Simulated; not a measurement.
**NaTaO3 (Pnma): the dielectric response by several routes**

Wanted: ε∞ of NaTaO3 (Pnma) from perturbation theory, a sum over states and the RPA step of G0W0, with cost.

Main program and level: unnamed code; linear response on LDA, plane waves, PAW.

### 1. Starting point

The structure is orthorhombic, space group Pnma (No. 62). The conventional cell has a = 5.521 Å, b = 7.789 Å, c = 5.477 Å, α = 90.00°, β = 90.00°, γ = 90.00°. Nearest to Na lie 9 O at 2.42 to 2.94 Å. Ta has 6 O at 1.98 Å nearest. O has 2 Ta at 1.98 Å and 3 Na at 2.42 to 2.94 Å nearest. Nearest to O lie 2 Ta at 1.98 Å and 3 Na at 2.43 to 2.74 Å. Farther neighbours and most contacts between anions are not listed.

The cell and positions come from the Crystallography Open Database and are kept as given unless a step says otherwise. Spin-orbit coupling is left out unless a step names it. The default PAW set here is soft_2. Its files were made with PBE.

### 2. Response to a homogeneous field

ε∞ sets how strongly the crystal screens. Perturbation theory gives it with local fields and without a sum over empty bands.

This step: dielectric response by perturbation theory, LDA, plane waves, PAW.

The input, input.yaml:

```yaml
crystal:
  lattice:
    - [5.5212, 0.0, 0.0]
    - [0.0, 7.789, 0.0]
    - [0.0, 0.0, 5.4768]
  atoms:
    - { symbol: Na, position: [0.518, 0.25, 0.0023] }
    - { symbol: Na, position: [0.482, 0.75, 0.9977] }
    - { symbol: Na, position: [0.982, 0.75, 0.5023] }
    - { symbol: Na, position: [0.018, 0.25, 0.4977] }
    - { symbol: Ta, position: [0.0, 0.0, 0.0] }
    - { symbol: Ta, position: [0.0, 0.5, 0.0] }
    - { symbol: Ta, position: [0.5, 0.0, 0.5] }
    - { symbol: Ta, position: [0.5, 0.5, 0.5] }
    - { symbol: O, position: [0.9899, 0.25, 0.9384] }
    - { symbol: O, position: [0.0101, 0.75, 0.0616] }
    - { symbol: O, position: [0.5101, 0.75, 0.4384] }
    - { symbol: O, position: [0.4899, 0.25, 0.5616] }
    - { symbol: O, position: [0.2845, 0.031, 0.2143] }
    - { symbol: O, position: [0.7155, 0.531, 0.7857] }
    - { symbol: O, position: [0.2155, 0.969, 0.7143] }
    - { symbol: O, position: [0.7845, 0.469, 0.2857] }
    - { symbol: O, position: [0.7155, 0.969, 0.7857] }
    - { symbol: O, position: [0.2845, 0.469, 0.2143] }
    - { symbol: O, position: [0.7845, 0.031, 0.2857] }
    - { symbol: O, position: [0.2155, 0.531, 0.7143] }
kpoints:
  mp_grid: { grid: [4, 4, 4] }
hamiltonian:
  xc: lda
scf:
  occupations: { method: fixed }
dielectric: {}
```

Launch:

```console
> dft run input.yaml --threads 24 --pin off --max-ram 82944MiB --backend cuda --events-out ev --progress --plain --runs-dir out --devices 1 --max-vram 78GiB
```

Numbers of over 12 decimals in the logs are rounded to 6 here.

The log of the run:

```text
GPUs: using 1 of 1 available (devices: 1).
Engine: dft, aarch64-unknown-linux-gnu
Pseudopotentials: kind: paw
Pseudopotential: Na, paw, valence charge 9, recommended cutoff 420 eV (normal), Na.paw
Pseudopotential: Ta, paw, valence charge 13, recommended cutoff 420 eV (normal), Ta.paw
Pseudopotential: O, paw, valence charge 6, recommended cutoff 420 eV (normal), O.paw
Functional definition: SPW92
  exchange = slater_x
  correlation = pw_c
concurrent solve slots: 18 of 24 are kept, ahead of what memory takes: no pass of the eigensolver takes more rounds on 18
[...]
Crystal: 20 atoms, lattice volume = 235.528 Å³
Basis set: ecut = 420 eV, 4555 PW (Γ), exchange–correlation on 80×108×80 points (8 copies of the dense FFT grid, shifted against one another)
Bands: 100, of which v1, the nominal top of the filled ones, is band 80 counted from 1 (79 counted from 0)
Symmetry: 8 space group operations
k-points: 36 of 64 (irreducible under 1 space group operation, time reversal used)
Non-local potential: Na, projectors of the file, l = 0: 3, l = 1: 2, l = 2: 1
Non-local potential: Ta, projectors of the file, l = 0: 3, l = 1: 2, l = 2: 2, l = 3: 1
Non-local potential: O, projectors of the file, l = 0: 2, l = 1: 2, l = 2: 1
PAW form: soft (Blöchl's): semilocal exchange-correlation on the pseudo side does not see the compensation charge
PAW frozen core: Na, regenerated for the run's functional, and the local potential with it (the file was generated under x = pbe(κ = 0.804, μ = 0.219515), c = pbe(β = 0.066725))
PAW frozen core: Ta, regenerated for the run's functional, and the local potential with it (the file was generated under x = pbe(κ = 0.804, μ = 0.219515), c = pbe(β = 0.066725))
PAW frozen core: O, regenerated for the run's functional, and the local potential with it (the file was generated under x = pbe(κ = 0.804, μ = 0.219515), c = pbe(β = 0.066725))
PAW one-centre angular grid: Na, 110 points (default); XC on 64 Gauss nodes
PAW one-centre angular grid: Ta, 590 points (default); XC on 64 Gauss nodes
PAW one-centre angular grid: O, 110 points (default); XC on 64 Gauss nodes
Initial density: superposition of atomic densities (neutral atoms: chi_scale 0, normalization atom), corrected by the library's trained network
Initial wavefunctions: pseudopotential atomic-orbital guess
[...]
Functional: x = slater, c = lda
SCF iter   1: F=—  HF=-51284.306494 eV  |F-HF|=—  |Δ(HF+E_count)|=         —  Δρ=2.07e-2  dr2=9.48e-1  ethr=1.77e-3  ⟨swp⟩=4.5  Hψ=12315  notcnv=0  defer=606
preconditioner: auto → Resta (q_TF=auto, 2.558 Å⁻¹)  ε∞=4.1  [insulator: Δε(μ)=2.254 eV  Ē_g=15.060 eV  n_scr=62 (ndim 8)  ℏωp=26.5 eV  f_vac=0.021  ε∞_Penn≈4.1]
SCF iter   2: F=—  HF=-51284.085317 eV  |F-HF|=—  |Δ(HF+E_count)|=   2.21e-1  Δρ=6.88e-3  dr2=5.70e-2  ethr=5.93e-4  ⟨swp⟩=2.0  Hψ=5719  notcnv=0  defer=602
[...]
SCF iter  10: F=-51284.068308 eV  HF=-51284.068308 eV  |F-HF|=7.28e-12  |Δ(HF+E_count)|=  2.69e-10  Δρ=1.16e-7  dr2=2.74e-11  ethr=1.00e-12  ⟨swp⟩=11.4  Hψ=14469  notcnv=0
SCF 1 converged in 10 iterations: F = -51284.068308 eV  dr2 = 2.74e-11
  greatest PAW one-centre occupation: 1.000 electrons in one spin orbital (limit 2), on the Ta atom at site 7 (counted from 0), in its partial waves of l = 0
the response reads at least the filled bands of the reference SCF and the lowest empty band at each k-point, and that SCF's band table does not vouch for those bands. The notice of the band table in this run's record says why
[...]
DFPT response loops at Γ: preconditioner auto → Resta (q_TF=auto, 2.558 Å⁻¹)  ε∞=4.8 (no band partly filled); β = 1.00, the filter's whole step (`scf.mixing.beta` (0.50) is not read by the response loops at its default; to damp them type it under 1.00, their step now; it binds the ground state too); Broyden in place of MSR1
── the response to a field inside a basis, on 8×6×8 k-points: an SCF that follows is theirs, and a resumed run solves both again ──
[...]
Bands: 81, of which v1, the nominal top of the filled ones, is band 80 counted from 1 (79 counted from 0)
k-points: 48 of 384
[...]
Eigensolver: Dense (48 Hₖ)
[...]
SCF 1 converged in 5 iterations: F = -51283.886010 eV  dr2 = 3.41e-8
[...]
SCF converged after 10 iterations
[...]
k-point 35: bands = ["-59.5842", "-59.5842", "-59.5842", "-59.5842", "-41.0451", "-41.0451", "-41.0451", "-41.0451", "-26.2580", "-26.2580", "-26.2580", "-26.2580", "-26.2036", "-26.2036", "-26.2036", "-26.2036", "-26.1433", "-26.1433", "-26.1433", "-26.1433", "-13.6003", "-13.6003", "-13.6003", "-13.6003", "-13.5734", "-13.5734", "-13.5734", "-13.5734", "-13.5589", "-13.5589", "-13.5589", "-13.5589", "-9.1819", "- [...]
--- Dielectric response (ions clamped): 3 representative field directions + reference, inside a basis on a mesh of 384 k-points (Σ response iterations 15) ---
  ε∞ (high-frequency dielectric tensor):
        5.329395     0.000000     0.000000
        0.000000     5.295535     0.000000
        0.000000     0.000000     5.261874
  Born effective charges Z* (e; rows j = field, columns β = displacement):
    site 0:
         1.10150    0.00000   -0.05755
         0.00000    1.10124    0.00000
        -0.03916    0.00000    1.09136
    site 1:
         1.10150    0.00000   -0.05755
         0.00000    1.10124    0.00000
        -0.03916    0.00000    1.09136
    site 2:
         1.10150    0.00000    0.05755
         0.00000    1.10124    0.00000
         0.03916    0.00000    1.09136
    site 3:
         1.10150    0.00000    0.05755
         0.00000    1.10124    0.00000
         0.03916    0.00000    1.09136
    site 4:
         8.44078    0.00418   -0.73899
        -0.15359    8.41207   -0.90307
         0.75115    0.92533    8.34400
    site 5:
         8.44078   -0.00418   -0.73899
         0.15359    8.41207    0.90307
         0.75115   -0.92533    8.34400
    site 6:
         8.44078    0.00418    0.73899
        -0.15359    8.41207    0.90307
        -0.75115   -0.92533    8.34400
    site 7:
         8.44078   -0.00418    0.73899
         0.15359    8.41207   -0.90307
        -0.75115    0.92533    8.34400
    site 8:
        -1.55920   -0.00000    0.11445
        -0.00000   -6.32673    0.00000
        -0.11082    0.00000   -1.61189
    site 9:
        -1.55920    0.00000    0.11445
         0.00000   -6.32673    0.00000
        -0.11082    0.00000   -1.61189
    site 10:
        -1.55920   -0.00000   -0.11445
        -0.00000   -6.32673    0.00000
         0.11082    0.00000   -1.61189
    site 11:
        -1.55920   -0.00000   -0.11445
        -0.00000   -6.32673    0.00000
         0.11082    0.00000   -1.61189
    site 12:
        -3.99154   -0.02605   -2.37816
[...]
site 13:
[...]
site 14:
[...]
site 15:
[...]
site 16:
        -3.99154   -0.02605   -2.37816
        -0.01190   -1.59329    0.01637
        -2.33785    0.00609   -3.91173
    site 17:
        -3.99154    0.02605   -2.37816
         0.01190   -1.59329   -0.01637
        -2.33785   -0.00609   -3.91173
    site 18:
        -3.99154   -0.02605    2.37816
        -0.01190   -1.59329   -0.01637
         2.33785   -0.00609   -3.91173
    site 19:
        -3.99154    0.02605    2.37816
         0.01190   -1.59329    0.01637
         2.33785    0.00609   -3.91173
  Z* charge neutrality: 7.313e-3 e pre-enforcement
  solved inside a basis spanned on kpoints, on 8×6×8 k-points, taken by the longest dipole's decay: ε∞ is read to err by 1.6e-2, Z* by 8.1e-2 e (field_mesh: kpoints solves on kpoints); Z* is corrected for what the basis lacks
```

It took 12 s on 1 × NVIDIA GB200 (shared by 2 runs) with 24 threads of Arm Neoverse V2, shared host; peak memory 5.1 GiB.

In the SCF lines HF is the Harris–Foulkes energy and dr2 the Hartree energy of the density residual, in eV; the loop may stop once dr2 is under the threshold and the program's other checks hold. Hψ counts applications of the Hamiltonian.

Numbers from this step:

| Item | Value |
| --- | --- |
| stated error of ε∞ | 0.016 |

One over ε∞ averages 0.19, somewhat under the quarter of exact exchange in PBE0.

High-frequency dielectric tensor:

```
5.33 0.00 0.00
0.00 5.30 0.00
0.00 0.00 5.26
```

Born effective charge (e), principal values of the symmetric part by kind of site:

| atom | atoms with these values | low | middle | high | mean |
| --- | --- | --- | --- | --- | --- |
| Na1 | 4 | 1.05 | 1.10 | 1.15 | 1.10 |
| Ta5 | 4 | 8.33 | 8.36 | 8.50 | 8.40 |
| O9 | 12 | -6.33 | -1.61 | -1.56 | -3.17 |

In full for Ta5:

```
 8.44  0.00 -0.74
-0.15  8.41 -0.90
 0.75  0.93  8.34
```

### 3. Independent-particle spectrum

The independent-particle spectrum shows where the oscillator strength lies, before excitons and local fields.

This step: independent-particle optics on LDA, plane waves, PAW.

Changes to input.yaml since step 2:

```diff
@@ -32,2 +32,4 @@
   occupations: { method: fixed }
-dielectric: {}
+  n_extra_bands: 161
+output:
+  optics: { e_range: [0, 25], de: 0.1, sigma: 0.2 }
```

The log of the run:

```text
[...]
GPUs: using 1 of 1 available (devices: 1).
[...]
Crystal: 20 atoms, lattice volume = 235.528 Å³
Basis set: ecut = 420 eV, 4555 PW (Γ)
Bands: 241, of which v1, the nominal top of the filled ones, is band 80 counted from 1 (79 counted from 0)
[... 1 set-up line as in the run before ...]
[...]
k-points: 27 of 64
[...]
SCF iter   1: F=—  HF=-51284.304699 eV  |F-HF|=—  |Δ(HF+E_count)|=         —  Δρ=2.06e-2  dr2=9.43e-1  ethr=1.77e-3  ⟨swp⟩=4.0  Hψ=22581  notcnv=0  defer=4212
[...]
SCF iter   6: F=—  HF=-51284.068300 eV  |F-HF|=—  |Δ(HF+E_count)|=   5.46e-4  Δρ=6.85e-5  dr2=9.50e-6  ethr=8.61e-9  ⟨swp⟩=2.0  Hψ=3618  notcnv=0  defer=4185
[...]
SCF iter   8: F=—  HF=-51284.068298 eV  |F-HF|=—  |Δ(HF+E_count)|=   9.13e-8  Δρ=2.01e-6  dr2=7.07e-9  ethr=1.86e-10  ⟨swp⟩=2.6  Hψ=3856  notcnv=0  defer=4185
[...]
SCF iter  10: F=-51284.068298 eV  HF=-51284.068298 eV  |F-HF|=7.28e-12  |Δ(HF+E_count)|=  1.46e-11  Δρ=3.19e-8  dr2=1.13e-12  ethr=1.00e-12  ⟨swp⟩=12.2  Hψ=47541  notcnv=0
SCF 1 converged in 10 iterations: F = -51284.068298 eV  dr2 = 1.13e-12
[...]
SCF converged after 10 iterations
[...]
```

Elapsed: 18 s, on 1 × NVIDIA GB200 (shared by 2 runs) with 24 threads; peak memory 6 GiB; 2.5 min of CPU time.

This step gave:

```
ε∞ without local fields (xx, yy, zz)                                   : 5.498, 5.471, 5.457
electrons in the f-sum (xx, yy, zz)                                    : 107.2, 107.1, 107.3
bands in the explicit sum (the static value is completed to all bands) : 241
```

The sum gives ε∞ = 5.50, 5.47 and 5.46 without local fields.

The ε₂ has structure finer than the step of the table below, so its rows give means over 1 eV, whole bins alone (the curve runs from 0 to 25 eV). Peaks (eV: height): xx 6.0: 6.94, 8.8: 3.74, 12.9: 2.97; yy 6.0: 6.77, 10.1: 3.65, 12.9: 3.13; zz 6.1: 6.89, 10.1: 3.78.

Independent particles, no local fields, Gaussian width 0.2 eV. Table of ε₂ by photon energy; means over each step:

| photon energy (eV) | xx | yy | zz |
| --- | --- | --- | --- |
| 2 | 1.5e-4 | 1.3e-4 | 1.4e-4 |
| 3 | 1.38 | 1.29 | 1.22 |
| 4 | 5.16 | 4.96 | 4.89 |
| 5 | 5.98 | 6.02 | 6.06 |
| 6 | 6.20 | 6.25 | 6.23 |
| 7 | 2.60 | 2.73 | 2.88 |
| 8 | 1.64 | 1.69 | 1.70 |
| 9 | 3.29 | 3.27 | 3.17 |
| 10 | 3.41 | 3.38 | 3.43 |
| 11 | 3.21 | 3.14 | 3.13 |
| 12 | 2.17 | 2.14 | 2.21 |
| 13 | 2.54 | 2.68 | 2.49 |
| 14 | 1.67 | 1.72 | 1.64 |
| 15 | 1.75 | 1.57 | 1.67 |
| 16 | 1.74 | 1.65 | 1.73 |
| 17 | 1.35 | 1.43 | 1.39 |
| 18 | 1.16 | 1.23 | 1.31 |
| 19 | 1.03 | 1.09 | 1.13 |
| 20 | 1.12 | 1.23 | 1.07 |
| 21 | 1.18 | 1.08 | 1.13 |
| 22 | 0.824 | 0.812 | 0.834 |
| 23 | 0.597 | 0.647 | 0.670 |
| 24 | 0.464 | 0.493 | 0.525 |

The loss function has structure finer than the step of the table below, so its rows give means over 1 eV, whole bins alone (the curve runs from 0 to 25 eV). Peaks (eV: height): xx 7.3: 0.513, 19.1: 0.820, 22.2: 1.35; yy 7.3: 0.498, 12.1: 0.456, 19.1: 0.820, 23.3: 1.29; zz 7.4: 0.477, 19.4: 0.872, 23.4: 1.29.

Independent particles, no local fields, Gaussian width 0.2 eV. Loss function against photon energy; means over each step:

| photon energy (eV) | xx | yy | zz |
| --- | --- | --- | --- |
| 2 | 3.2e-6 | 2.9e-6 | 3.1e-6 |
| 3 | 0.0139 | 0.0137 | 0.0132 |
| 4 | 0.0725 | 0.0695 | 0.0677 |
| 5 | 0.105 | 0.101 | 0.102 |
| 6 | 0.151 | 0.151 | 0.149 |
| 7 | 0.392 | 0.376 | 0.359 |
| 8 | 0.220 | 0.234 | 0.252 |
| 9 | 0.210 | 0.211 | 0.213 |
| 10 | 0.231 | 0.233 | 0.229 |
| 11 | 0.306 | 0.312 | 0.314 |
| 12 | 0.422 | 0.422 | 0.417 |
| 13 | 0.373 | 0.347 | 0.383 |
| 14 | 0.573 | 0.581 | 0.587 |
| 15 | 0.504 | 0.560 | 0.513 |
| 16 | 0.563 | 0.568 | 0.551 |
| 17 | 0.718 | 0.662 | 0.670 |
| 18 | 0.795 | 0.742 | 0.703 |
| 19 | 0.814 | 0.784 | 0.811 |
| 20 | 0.698 | 0.675 | 0.755 |
| 21 | 0.787 | 0.911 | 0.823 |
| 22 | 1.20 | 1.14 | 1.13 |
| 23 | 1.28 | 1.25 | 1.22 |
| 24 | 1.05 | 1.11 | 1.09 |

### 4. RPA screening from the G0W0 run

G0W0 replaces the xc potential by the self-energy, built once from these orbitals. Only a window of levels is corrected, while the sums run over the empty bands that the input names.

This step: G0W0 on LDA, plane waves, PAW.

Changes to input.yaml since step 3:

```diff
@@ -27,3 +27,3 @@
 kpoints:
-  mp_grid: { grid: [4, 4, 4] }
+  mp_grid: { grid: [2, 2, 2] }
 hamiltonian:
@@ -32,4 +32,7 @@
   occupations: { method: fixed }
-  n_extra_bands: 161
-output:
-  optics: { e_range: [0, 25], de: 0.1, sigma: 0.2 }
+gw:
+  n_empty_bands: 982
+  ecut_chi: 150.0
+  qp_bands: [v4, c4]
+  qp_kpoints: band_edges
+  screening: { model: contour_deformation }
```

The log of the run:

```text
GPUs: using 1 of 1 available (devices: 1).
[...]
Crystal: 20 atoms, lattice volume = 235.528 Å³
Basis set: ecut = 420 eV, 4555 PW (Γ)
Bands: 100, of which v1, the nominal top of the filled ones, is band 80 counted from 1 (79 counted from 0)
[... 1 set-up line as in the run before ...]
[...]
k-points: 8
[...]
1    82     11.5365   -14.5195    -4.7519   -20.3236  0.7671    12.6104    12.5887  root
     1    83     11.5655   -14.6885    -4.6886   -20.4261  0.7656    12.6359    12.6145  root
[...]
7    81     11.5375   -14.6029    -4.7433   -20.3941  0.7655    12.6077    12.5853  root
     7    82     11.5375   -14.6029    -4.7433   -20.3941  0.7655    12.6077    12.5853  root
     7    83     11.5375   -14.6029    -4.7433   -20.3941  0.7655    12.6077    12.5853  root
     7    84     11.5375   -14.6029    -4.7433   -20.3941  0.7655    12.6077    12.5853  root
[key lines of the parts left out:]
SCF converged after 8 iterations
```

Run time: 14 s. Hardware: 1 × NVIDIA GB200 (shared by 2 runs) with 24 threads; peak memory 3 GiB.

Numbers from this step:

| Quantity | Value |
| --- | --- |
| bands summed | 1062 |
| RPA ε∞ on this mesh (eigenvalues) | 5.620, 6.143, 6.425 |
| plane waves in the screening matrix | 999 |
| G0W0 gap on the mesh | 3.987 eV |
| k of the valence top | 0, 0, 0 |
| k of the conduction bottom | 0, 0, 0 |
| starting gap on the mesh | 2.554 eV |
| least direct G0W0 gap on the computed points | 3.987 eV |

The gap on the mesh goes from 2.55 eV to 3.99 eV, a correction of +1.43 eV. Between the two edge states, bare exchange in place of the xc potential would open the gap by 10.74 eV, and correlation takes back 9.31 eV.

Mean over the mesh in bins of 0.25 1/Å. The static inverse dielectric function, diagonal by length of q+G:

| length of q+G (Å⁻¹) | static inverse dielectric function, diagonal |
| --- | --- |
| 0.52 | 0.267 |
| 0.75 | 0.328 |
| 0.95 | 0.377 |
| 1.26 | 0.464 |
| 1.49 | 0.525 |
| 1.76 | 0.590 |
| 2.03 | 0.649 |
| 2.26 | 0.690 |
| 2.49 | 0.729 |
| 2.75 | 0.767 |
| 3.00 | 0.798 |
| 3.27 | 0.826 |
| 3.51 | 0.846 |
| 3.75 | 0.864 |
| 4.02 | 0.882 |
| 4.25 | 0.896 |
| 4.52 | 0.910 |
| 4.74 | 0.920 |
| 4.99 | 0.931 |
| 5.24 | 0.941 |
| 5.48 | 0.949 |
| 5.75 | 0.957 |
| 6.01 | 0.964 |
| 6.19 | 0.969 |

### 5. The values together

Times are wall times on 1 × NVIDIA GB200 (shared by 2 runs) with 24 threads of Arm Neoverse V2, shared host, good to a factor of about two.

| method | mesh | ε∞, low | middle | high | mean | time |
| --- | --- | --- | --- | --- | --- | --- |
| perturbation theory (local fields and xc kernel) | 4×4×4 (response on 384 points) | 5.26 | 5.30 | 5.33 | 5.30 | 12 s |
| sum over states (no local fields) | 4×4×4 | 5.46 | 5.47 | 5.50 | 5.48 | 18 s |
| RPA with local fields, on the GW mesh | 2×2×2 | 5.62 | 6.14 | 6.42 | 6.06 | 14 s |

### 6. Results

```yaml
perturbation_theory_local_fields_and_xc_kernel: 5.26, 5.30, 5.33
sum_over_states_no_local_fields: 5.46, 5.47, 5.50
rpa_with_local_fields_on_the_gw_mesh: 5.62, 6.14, 6.42
```

**Reading.** Mean Born effective charge: Na1 1.10, Ta5 8.40, O9 -3.17 e. The most distinct maxima of the ε₂ (xx) lie at 6.0, 8.8 and 12.9 eV, the highest at 6 eV. The most distinct maxima of the loss function (xx) lie at 7.3, 19.1 and 22.2 eV, the highest at 22.2 eV. The sum without local fields gives 5.48 in the mean against 5.30 by perturbation theory; local fields lower ε∞ and the xc kernel gives part of it back, though the sum also carries the error of its own mesh. The RPA values on the 2×2×2 mesh average 1.14 times those of perturbation theory (means 6.06 and 5.30). Without the xc kernel RPA should lie a little lower; it lies higher here. Perturbation theory sums its response on a denser mesh of its own, so the coarser sum of the GW run is the likely cause. LDA usually puts the gap too low, which tends to raise ε∞. Ions are clamped, so the lattice part of the static constant is not in these numbers.

[Paths, hosts, dates, memory and timing lines, banners, echoed tables and standing remarks are left out of the program output.]

[Logs are printed without paths, hosts, clocks, repeated set-up lines and the standing remarks that a program may print on its own settings, such as how far it seeks lower states.]

[Runs of the session that timed out or met a known fault of the program may be left out.]

[Cells called generated may have been cut or substituted from an entry of the Crystallography Open Database or the Materials Project.]

[Hosts, paths, dates, database ids (printed as entryN), source tags and the programs' standing remarks are cut or masked in the printed files.]
